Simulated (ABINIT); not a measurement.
## KBr (Fm-3m): a self-consistent loop beyond G0W0, cycle by cycle

Aim: iterate the self-energy on KBr (Fm-3m) and follow the gap from cycle to cycle.

Program: ABINIT 10.8.3. Level of theory: PBE and many-body steps on it, plane waves. Results are calculated unless marked as measured.

### 1. The structure

It takes space group Fm-3m (No. 225, cubic). Conventional cell: a = 6.600 Å, b = 6.600 Å, c = 6.600 Å, α = 90.00°, β = 90.00°, γ = 90.00°. Nearest to K lie 6 Br at 3.30 Å. Br has 6 K at 3.30 Å nearest. Farther neighbours and most contacts between anions are not listed.

The cell and positions come from the Crystallography Open Database and are kept as given unless a step says otherwise.

### 2. Empty states on the mesh, 4×4×4 mesh, 179 bands

This step: ABINIT 10.8.3; DFT, PBE, plane waves, norm-conserving pseudopotentials.

The sums over transitions need many empty states on a uniform mesh; this step solves for them.

run.abi

```
acell 3*1.0 Angstrom
rprim 
  0.000000000000 3.300000000000 3.300000000000
  3.300000000000 0.000000000000 3.300000000000
  3.300000000000 3.300000000000 0.000000000000
ntypat 2
znucl 19 35
natom 2
typat 1 2
xred 
  0.000000000000 0.000000000000 0.000000000000
  0.500000000000 0.500000000000 0.500000000000
pp_dirpath "pseudos"
pseudos "K.upf, Br.upf"
ecut 33
ngkpt 4 4 4
nshiftk 1
shiftk 0 0 0
kptopt 1
chksymbreak 0
irdden 1
istwfk *1
nband 179
prtvol 0
optdriver 6
gwr_task "HDIAGO"
paral_kgb 0
occopt 1
indata_prefix "in"
outdata_prefix "out"
tmpdata_prefix "tmp"
```

Run with:

```sh
$ OMP_NUM_THREADS=1 mpirun -n 4 abinit run.abi > log
```

What it wrote:

```text
.Version 10.8.3 of ABINIT. v10.8.2 released Aug 2026.

 Symmetries : space group Fm -3 m (#225); Bravais cF (face-center cubic)
[... echo of the input left out ...]
== DATASET  1 ==================================================================
-   mpi_nproc: 4, omp_nthreads: 1 (-1 if OMP is not activated)

--- !DatasetInfo
iteration_state: {dtset: 1, }
dimensions: {natom: 2, nkpt: 8, mband: 179, nsppol: 1, nspinor: 1, nspden: 1, mpw: 4477, }
cutoff_energies: {ecut:  33.0, pawecutdg:  -1.0, }
[...]
Direct band gap semiconductor
 Fundamental gap:     4.436 (eV)
   VBM:    -0.010 (eV) at k: [ 0.0000E+00,  0.0000E+00,  0.0000E+00]
   CBM:     4.426 (eV) at k: [ 0.0000E+00,  0.0000E+00,  0.0000E+00]
 Direct gap:         4.436 (eV) at k: [ 0.0000E+00,  0.0000E+00,  0.0000E+00]

== END DATASET(S) ==============================================================
================================================================================

 -outvars: echo values of variables after computation  --------
           etotal      0.0000000000E+00
            nband         179
             nkpt           8
          spgroup         225
 [... the other variables as echoed above ...]

 Calculation completed.
```

Run time: 1.9 min. Hardware: 4 MPI ranks of Arm Neoverse V1, shared host; peak memory 4.4 GiB; 7.6 min of CPU time.

This step gave:

```yaml
gap: 4.436 eV
k_of_the_valence_top: 0, 0, 0
k_of_the_conduction_bottom: 0, 0, 0
least_direct_gap: 4.436 eV
k_points_computed: 8
lowest_point_of_the_top_converged_band_above_the_valence_top: 93.5189 eV
```

On this mesh the gap is 4.436 eV.

The density comes from a self-consistent run that is not shown.

### 3. Screening, 4×4×4 mesh, 171 bands, screening to 163.3 eV

The RPA dielectric matrix is built and inverted for each q.

This step: RPA screening on PBE, plane waves, norm-conserving pseudopotentials.

Edit run.abi of step 2 so:

```diff
@@ -20,10 +20,11 @@
 chksymbreak 0
-irdden 1
 istwfk *1
-nband 179
-prtvol 0
-optdriver 6
-gwr_task "HDIAGO"
-paral_kgb 0
 occopt 1
+irdwfk 1
+optdriver 3
+nband 171
+ecuteps 6
+inclvkb 2
+awtr 1
+symchi 1
 indata_prefix "in"
```

What it wrote:

```text
.Version 10.8.3 of ABINIT. v10.8.2 released Aug 2026.

 Symmetries : space group Fm -3 m (#225); Bravais cF (face-center cubic)
[... echo of the input left out ...]
== DATASET  1 ==================================================================
-   mpi_nproc: 4, omp_nthreads: 1 (-1 if OMP is not activated)

--- !DatasetInfo
iteration_state: {dtset: 1, }
dimensions: {natom: 2, nkpt: 8, mband: 171, nsppol: 1, nspinor: 1, nspden: 1, mpw: 4477, }
cutoff_energies: {ecut:  33.0, pawecutdg:  -1.0, }
electrons: {nelect:   1.60000000E+01, charge:   0.00000000E+00, occopt:   1.00000000E+00, tsmear:   1.00000000E-02, }

 SCREENING: Calculation of the susceptibility and dielectric matrices

 Based on a program developped by R.W. Godby, V. Olevano, G. Onida, and L. Reining.
 Incorporated in ABINIT by V. Olevano, G.-M. Rignanese, and M. Torrent.
.Using double precision arithmetic ; gwpc =  8

[... cell and pseudopotentials left out ...]
--------------------------------------------------------------------------------

 ==== K-mesh for the wavefunctions ====
 Number of points in the irreducible wedge :     8
[... list of points left out ...]
 Together with 48 symmetry operations and time-reversal symmetry
 yields    64 points in the full Brillouin Zone.

 ==== Q-mesh for the screening function ====
 Number of points in the irreducible wedge :     8
[... list of points left out ...]
 Together with 48 symmetry operations and time-reversal symmetry
 yields    64 points in the full Brillouin Zone.

 setmesh: FFT mesh size selected  =    36x   36x   36
          total number of points  =        46656

 vcoul_init : cutoff-mode = AUXILIARY_FUNCTION
 q-points for optical limit:   1
     1)      0.000010    0.000020    0.000030

- screening: taking advantage of time-reversal symmetry
- Maximum band index for partially occupied states nbvw = 8
- Remaining bands to be divided among processors   nbcw = 163
- Number of bands treated by each node ~40

 Number of electrons calculated from density =   16.0000; Expected =   16.0000
 average of density, n =  0.032988
 r_s =    1.9343
 omega_plasma =   17.5199 [eV]

 calculating chi0 at frequencies [eV] :
  1    0.000000E+00    0.000000E+00
  2    0.000000E+00    1.751989E+01

--------------------------------------------------------------------------------
  q-point number  1        q = ( 0.000000, 0.000000, 0.000000) [r.l.u.]
--------------------------------------------------------------------------------
[... chi0 elements left out ...]
 For q-point:  0.000010 0.000020 0.000030
  dielectric constant =   2.3739
  dielectric constant without local fields =   2.8537

  Average fulfillment of the sum rule on Im[epsilon] for q-point    1 :     82.26  [%]
[... wings left out ...]
  q-point number  2        q = ( 0.250000, 0.000000, 0.000000) [r.l.u.]
--------------------------------------------------------------------------------
[... chi0 elements left out ...]
  Average fulfillment of the sum rule on Im[epsilon] for q-point    2 :     87.37  [%]

 [... 6 further q-points ...]
```

The job ended after 61 s (4 MPI ranks; peak memory 1.6 GiB).

This step gave:

| Property | Result |
| --- | --- |
| ε∞ with local fields, on this mesh, along the program's q direction | 2.374 |
| the same without local fields | 2.854 |
| plasma frequency | 17.52 eV |
| plane waves in the screening matrix | 331 |

Local fields lower ε∞ by 17 %.

### 4. G0W0

The self-energy is evaluated for the states that the input lists, and the levels follow from it, in one-shot runs by the linearised quasiparticle equation.

This step: G0W0 on PBE, plane waves, norm-conserving pseudopotentials.

Edit run.abi of step 3 so:

```diff
@@ -23,8 +23,15 @@
 irdwfk 1
-optdriver 3
+optdriver 4
 nband 171
+gwcalctyp 0
+ecutsigx 33
+symsigma 1
+nkptgw 1
+kptgw 
+  0.0000000000 0.0000000000 0.0000000000
+bdgw 
+  6 12
 ecuteps 6
-inclvkb 2
-awtr 1
-symchi 1
+irdscr 1
+ppmodel 1
 indata_prefix "in"
```

What it wrote:

```text
.Version 10.8.3 of ABINIT. v10.8.2 released Aug 2026.

 Symmetries : space group Fm -3 m (#225); Bravais cF (face-center cubic)
[... echo of the input left out ...]
== DATASET  1 ==================================================================
-   mpi_nproc: 4, omp_nthreads: 1 (-1 if OMP is not activated)

--- !DatasetInfo
iteration_state: {dtset: 1, }
dimensions: {natom: 2, nkpt: 8, mband: 171, nsppol: 1, nspinor: 1, nspden: 1, mpw: 4477, }
cutoff_energies: {ecut:  33.0, pawecutdg:  -1.0, }
electrons: {nelect:   1.60000000E+01, charge:   0.00000000E+00, occopt:   1.00000000E+00, tsmear:   1.00000000E-02, }

 SIGMA: Calculation of the GW corrections

 Based on a program developped by R.W. Godby, V. Olevano, G. Onida, and L. Reining.
 Incorporated in ABINIT by V. Olevano, G.-M. Rignanese, and M. Torrent.
.Using double precision arithmetic ; gwpc =  8

[... cell and pseudopotentials left out ...]
--------------------------------------------------------------------------------

 ==== K-mesh for the wavefunctions ====
 Number of points in the irreducible wedge :     8
[... list of points left out ...]
 Together with 48 symmetry operations and time-reversal symmetry
 yields    64 points in the full Brillouin Zone.

 ==== Q-mesh for screening function ====
 Number of points in the irreducible wedge :     8
[... list of points left out ...]
 Together with 48 symmetry operations and time-reversal symmetry
 yields    64 points in the full Brillouin Zone.

 vcoul_init : cutoff-mode = AUXILIARY_FUNCTION
 q-points for optical limit:   1
     1)      0.000010    0.000020    0.000030
 setmesh: FFT mesh size selected  =    45x   45x   45
          total number of points  =        91125

 Number of electrons calculated from density =   16.0000; Expected =   16.0000
 average of density, n =  0.032988
 r_s =    1.9343
 omega_plasma =   17.5199 [eV]

 === KS Band Gaps ===
  >>>> For spin  1
   Minimum direct gap =   4.4359 [eV], located at k-point      :   0.0000  0.0000  0.0000
   Fundamental gap    =   4.4359 [eV], Top of valence bands at :   0.0000  0.0000  0.0000
                                       Bottom of conduction at :   0.0000  0.0000  0.0000
 SIGMA fundamental parameters:
 PLASMON POLE MODEL  1
 number of plane-waves for SigmaX                 4477
 number of plane-waves for SigmaC and W            331
 number of plane-waves for wavefunctions          4477
 number of bands                                   171
 number of independent spin polarizations            1
 number of spinorial components                      1
 number of k-points in IBZ                           8
 number of q-points in IBZ                           8
 number of symmetry operations                      48
 number of k-points in BZ                           64
 number of q-points in BZ                           64
 number of frequencies for dSigma/dE                 9
 frequency step for dSigma/dE [eV]                0.25
 number of omega for Sigma on real axis              0
 max omega for Sigma on real axis  [eV]           0.00
 zcut for avoiding poles [eV]                     0.10

 EPSILON^-1 parameters (SCR file):
 dimension of the eps^-1 matrix on file            331
 dimension of the eps^-1 matrix used               331
 number of plane-waves for wavefunctions          4477
 number of bands                                   171
 number of q-points in IBZ                           8
 number of frequencies                               2
 number of real frequencies                          1
 number of imag frequencies                          1

 matrix elements of self-energy operator (all in [eV])

 Perturbative Calculation

--- !SelfEnergy_ee
iteration_state: {dtset: 1, }
kpoint     : [   0.000,    0.000,    0.000, ]
spin       : 1
KS_gap     :    4.436
QP_gap     :    6.905
Delta_QP_KS:    2.469
data: !SigmaeeData |
     Band     E0 <VxcDFT>   SigX SigC(E0)      Z dSigC/dE  Sig(E)    E-E0       E
        6  -0.010 -12.760 -16.565   1.554   0.814  -0.228 -14.593  -1.832  -1.842
        7  -0.010 -12.760 -16.565   1.554   0.814  -0.228 -14.593  -1.832  -1.842
        8  -0.010 -12.760 -16.565   1.554   0.814  -0.228 -14.593  -1.832  -1.842
        9   4.426  -6.661  -3.089  -2.835   0.865  -0.156  -6.024   0.637   5.063
       10   7.598  -8.409  -3.762  -3.025   0.859  -0.164  -7.015   1.394   8.992
       11   7.598  -8.409  -3.762  -3.025   0.859  -0.164  -7.015   1.394   8.992
       12   7.598  -8.409  -3.762  -3.025   0.859  -0.164  -7.015   1.394   8.992

== END DATASET(S) ==============================================================
================================================================================

 -outvars: echo values of variables after computation  --------
           etotal      0.0000000000E+00
            nband         171
             nkpt           8
          spgroup         225
 [... the other variables as echoed above ...]

 Calculation completed.
```

Elapsed: 17 s, on 4 MPI ranks; peak memory 1.6 GiB; 66 s of CPU time.

This step gave:

```
G0W0 gap on the points computed              : 6.905 eV
starting gap on the mesh                     : 4.436 eV
k of the valence top                         : 0, 0, 0
k of the conduction bottom                   : 0, 0, 0
Z at the valence top                         : 0.814
Z at the conduction bottom                   : 0.865
least direct G0W0 gap on the computed points : 6.905 eV
```

The gap on the mesh goes from 4.44 eV to 6.90 eV, a correction of +2.47 eV.

### 5. QSGW, cycle 1

This step: QSGW on PBE, plane waves, norm-conserving pseudopotentials.

Edit run.abi of step 4 so:

```diff
@@ -25,10 +25,24 @@
 nband 171
-gwcalctyp 0
+gwcalctyp 28
 ecutsigx 33
-symsigma 1
-nkptgw 1
+symsigma 0
+nkptgw 8
 kptgw 
   0.0000000000 0.0000000000 0.0000000000
+  0.2500000000 0.0000000000 0.0000000000
+  0.5000000000 0.0000000000 0.0000000000
+  0.2500000000 0.2500000000 0.0000000000
+  0.5000000000 0.2500000000 0.0000000000
+  -0.2500000000 0.2500000000 0.0000000000
+  0.5000000000 0.5000000000 0.0000000000
+  -0.2500000000 0.5000000000 0.2500000000
 bdgw 
-  6 12
+  1 15
+  1 15
+  1 15
+  1 15
+  1 15
+  1 15
+  1 15
+  1 15
 ecuteps 6
@@ -36,2 +50,3 @@
 ppmodel 1
+rhoqpmix 0.3
 indata_prefix "in"
```

What it wrote:

```text
.Version 10.8.3 of ABINIT. v10.8.2 released Aug 2026.

 Symmetries : space group Fm -3 m (#225); Bravais cF (face-center cubic)
[... echo of the input left out ...]
== DATASET  1 ==================================================================
-   mpi_nproc: 4, omp_nthreads: 1 (-1 if OMP is not activated)

--- !DatasetInfo
iteration_state: {dtset: 1, }
dimensions: {natom: 2, nkpt: 8, mband: 171, nsppol: 1, nspinor: 1, nspden: 1, mpw: 4477, }
cutoff_energies: {ecut:  33.0, pawecutdg:  -1.0, }
electrons: {nelect:   1.60000000E+01, charge:   0.00000000E+00, occopt:   1.00000000E+00, tsmear:   1.00000000E-02, }

 SIGMA: Calculation of the GW corrections

 Based on a program developped by R.W. Godby, V. Olevano, G. Onida, and L. Reining.
 Incorporated in ABINIT by V. Olevano, G.-M. Rignanese, and M. Torrent.
.Using double precision arithmetic ; gwpc =  8

[... cell and pseudopotentials left out ...]
--------------------------------------------------------------------------------

 ==== K-mesh for the wavefunctions ====
 Number of points in the irreducible wedge :     8
[... list of points left out ...]
 Together with 48 symmetry operations and time-reversal symmetry
 yields    64 points in the full Brillouin Zone.

 ==== Q-mesh for screening function ====
 Number of points in the irreducible wedge :     8
[... list of points left out ...]
 Together with 48 symmetry operations and time-reversal symmetry
 yields    64 points in the full Brillouin Zone.

 vcoul_init : cutoff-mode = AUXILIARY_FUNCTION
 q-points for optical limit:   1
     1)      0.000010    0.000020    0.000030
 setmesh: FFT mesh size selected  =    45x   45x   45
          total number of points  =        91125

 Number of electrons calculated from density =   16.0000; Expected =   16.0000
[...]
QP_gap     :    9.566
Delta_QP_KS:    3.411
data: !SigmaeeData |
     Band     E_DFT   <VxcDFT>   E(N-1)  <Hhartree>   SigX  SigC[E(N-1)]    Z     dSigC/dE  Sig[E(N)]  DeltaE  E(N)_pert E(N)_diago
[...]
--- !SelfEnergy_ee
iteration_state: {dtset: 1, }
kpoint     : [  -0.250,    0.500,    0.250, ]
spin       : 1
KS_gap     :    7.925
QP_gap     :   11.512
Delta_QP_KS:    3.586
data: !SigmaeeData |
     Band     E_DFT   <VxcDFT>   E(N-1)  <Hhartree>   SigX  SigC[E(N-1)]    Z     dSigC/dE  Sig[E(N)]  DeltaE  E(N)_pert E(N)_diago
[...]
14    10.728   -12.483    10.728    23.211    -5.737    -3.580     1.000     0.000    -9.317     3.166    13.894    13.894
       15    10.956   -12.780    10.956    23.736    -6.151    -3.659     1.000     0.000    -9.810     2.970    13.927    13.980

 New Fermi energy :        5.343105E-02 Ha ,    1.453933E+00 eV
 New Exchange energy :    -6.490169E+00 Ha ,   -1.766065E+02 eV

 === QP Band Gaps ===
  >>>> For spin  1
   Minimum direct gap =   7.4270 [eV], located at k-point      :   0.0000  0.0000  0.0000
   Fundamental gap    =   7.4270 [eV], Top of valence bands at :   0.0000  0.0000  0.0000
                                       Bottom of conduction at :   0.0000  0.0000  0.0000

 writing QP data on file : out_QPS

 Convergence of QP corrections
 >>>>> For spin  1 <<<<<
.  kptgw no:  1; Maximum DeltaE = (  -4.001  -0.003) for band index:  4
.  kptgw no:  2; Maximum DeltaE = (  -3.997  -0.004) for band index:  4
.  kptgw no:  3; Maximum DeltaE = (  -3.995  -0.002) for band index:  4
[...]
.  kptgw no:  7; Maximum DeltaE = (  -4.009  -0.007) for band index:  3
.  kptgw no:  8; Maximum DeltaE = (  -4.015  -0.001) for band index:  3

== END DATASET(S) ==============================================================
================================================================================

 -outvars: echo values of variables after computation  --------
           etotal      0.0000000000E+00
            nband         171
             nkpt           8
          spgroup         225
 [... the other variables as echoed above ...]

 Calculation completed.
```

Run time: 12 min. Hardware: 4 MPI ranks; peak memory 2 GiB; 48 min of CPU time.

This step gave:

| Item | Value |
| --- | --- |
| quasiparticle gap on the mesh | 7.427 eV |
| gap of the density functional on the mesh | 4.436 eV |
| k of the valence top | 0, 0, 0 |
| k of the conduction bottom | 0, 0, 0 |
| Z at the valence top | 1 |
| Z at the conduction bottom | 1 |
| least direct quasiparticle gap on the computed points | 7.427 eV |

Against G0W0 in ABINIT (4×4×4 mesh, 171 bands, screening to 163.3 eV, Godby-Needs plasmon pole), the gap moves by +0.522 eV.

(Continued in part 2 of 3.)

[Paths, hosts, dates, memory and timing lines, banners, echoed tables and standing remarks are left out of the program output.]

[Logs are printed without paths, hosts, clocks, repeated set-up lines and the standing remarks that a program may print on its own settings, such as how far it seeks lower states.]

[Runs of the session that timed out or met a known fault of the program may be left out.]

[Hosts, paths, dates, database ids (printed as entryN), source tags and the programs' standing remarks are cut or masked in the printed files.]

[G0W0 gaps are taken among the corrected bands and points alone; a level outside them can change the order at an edge.]

[Where the unnamed code stands beside ABINIT at settings called matched, ABINIT's density can come from a denser mesh and the files from another edition; pairs whose starting gaps differed by over 0.03 eV were left out, so agreement reads better than it is.]
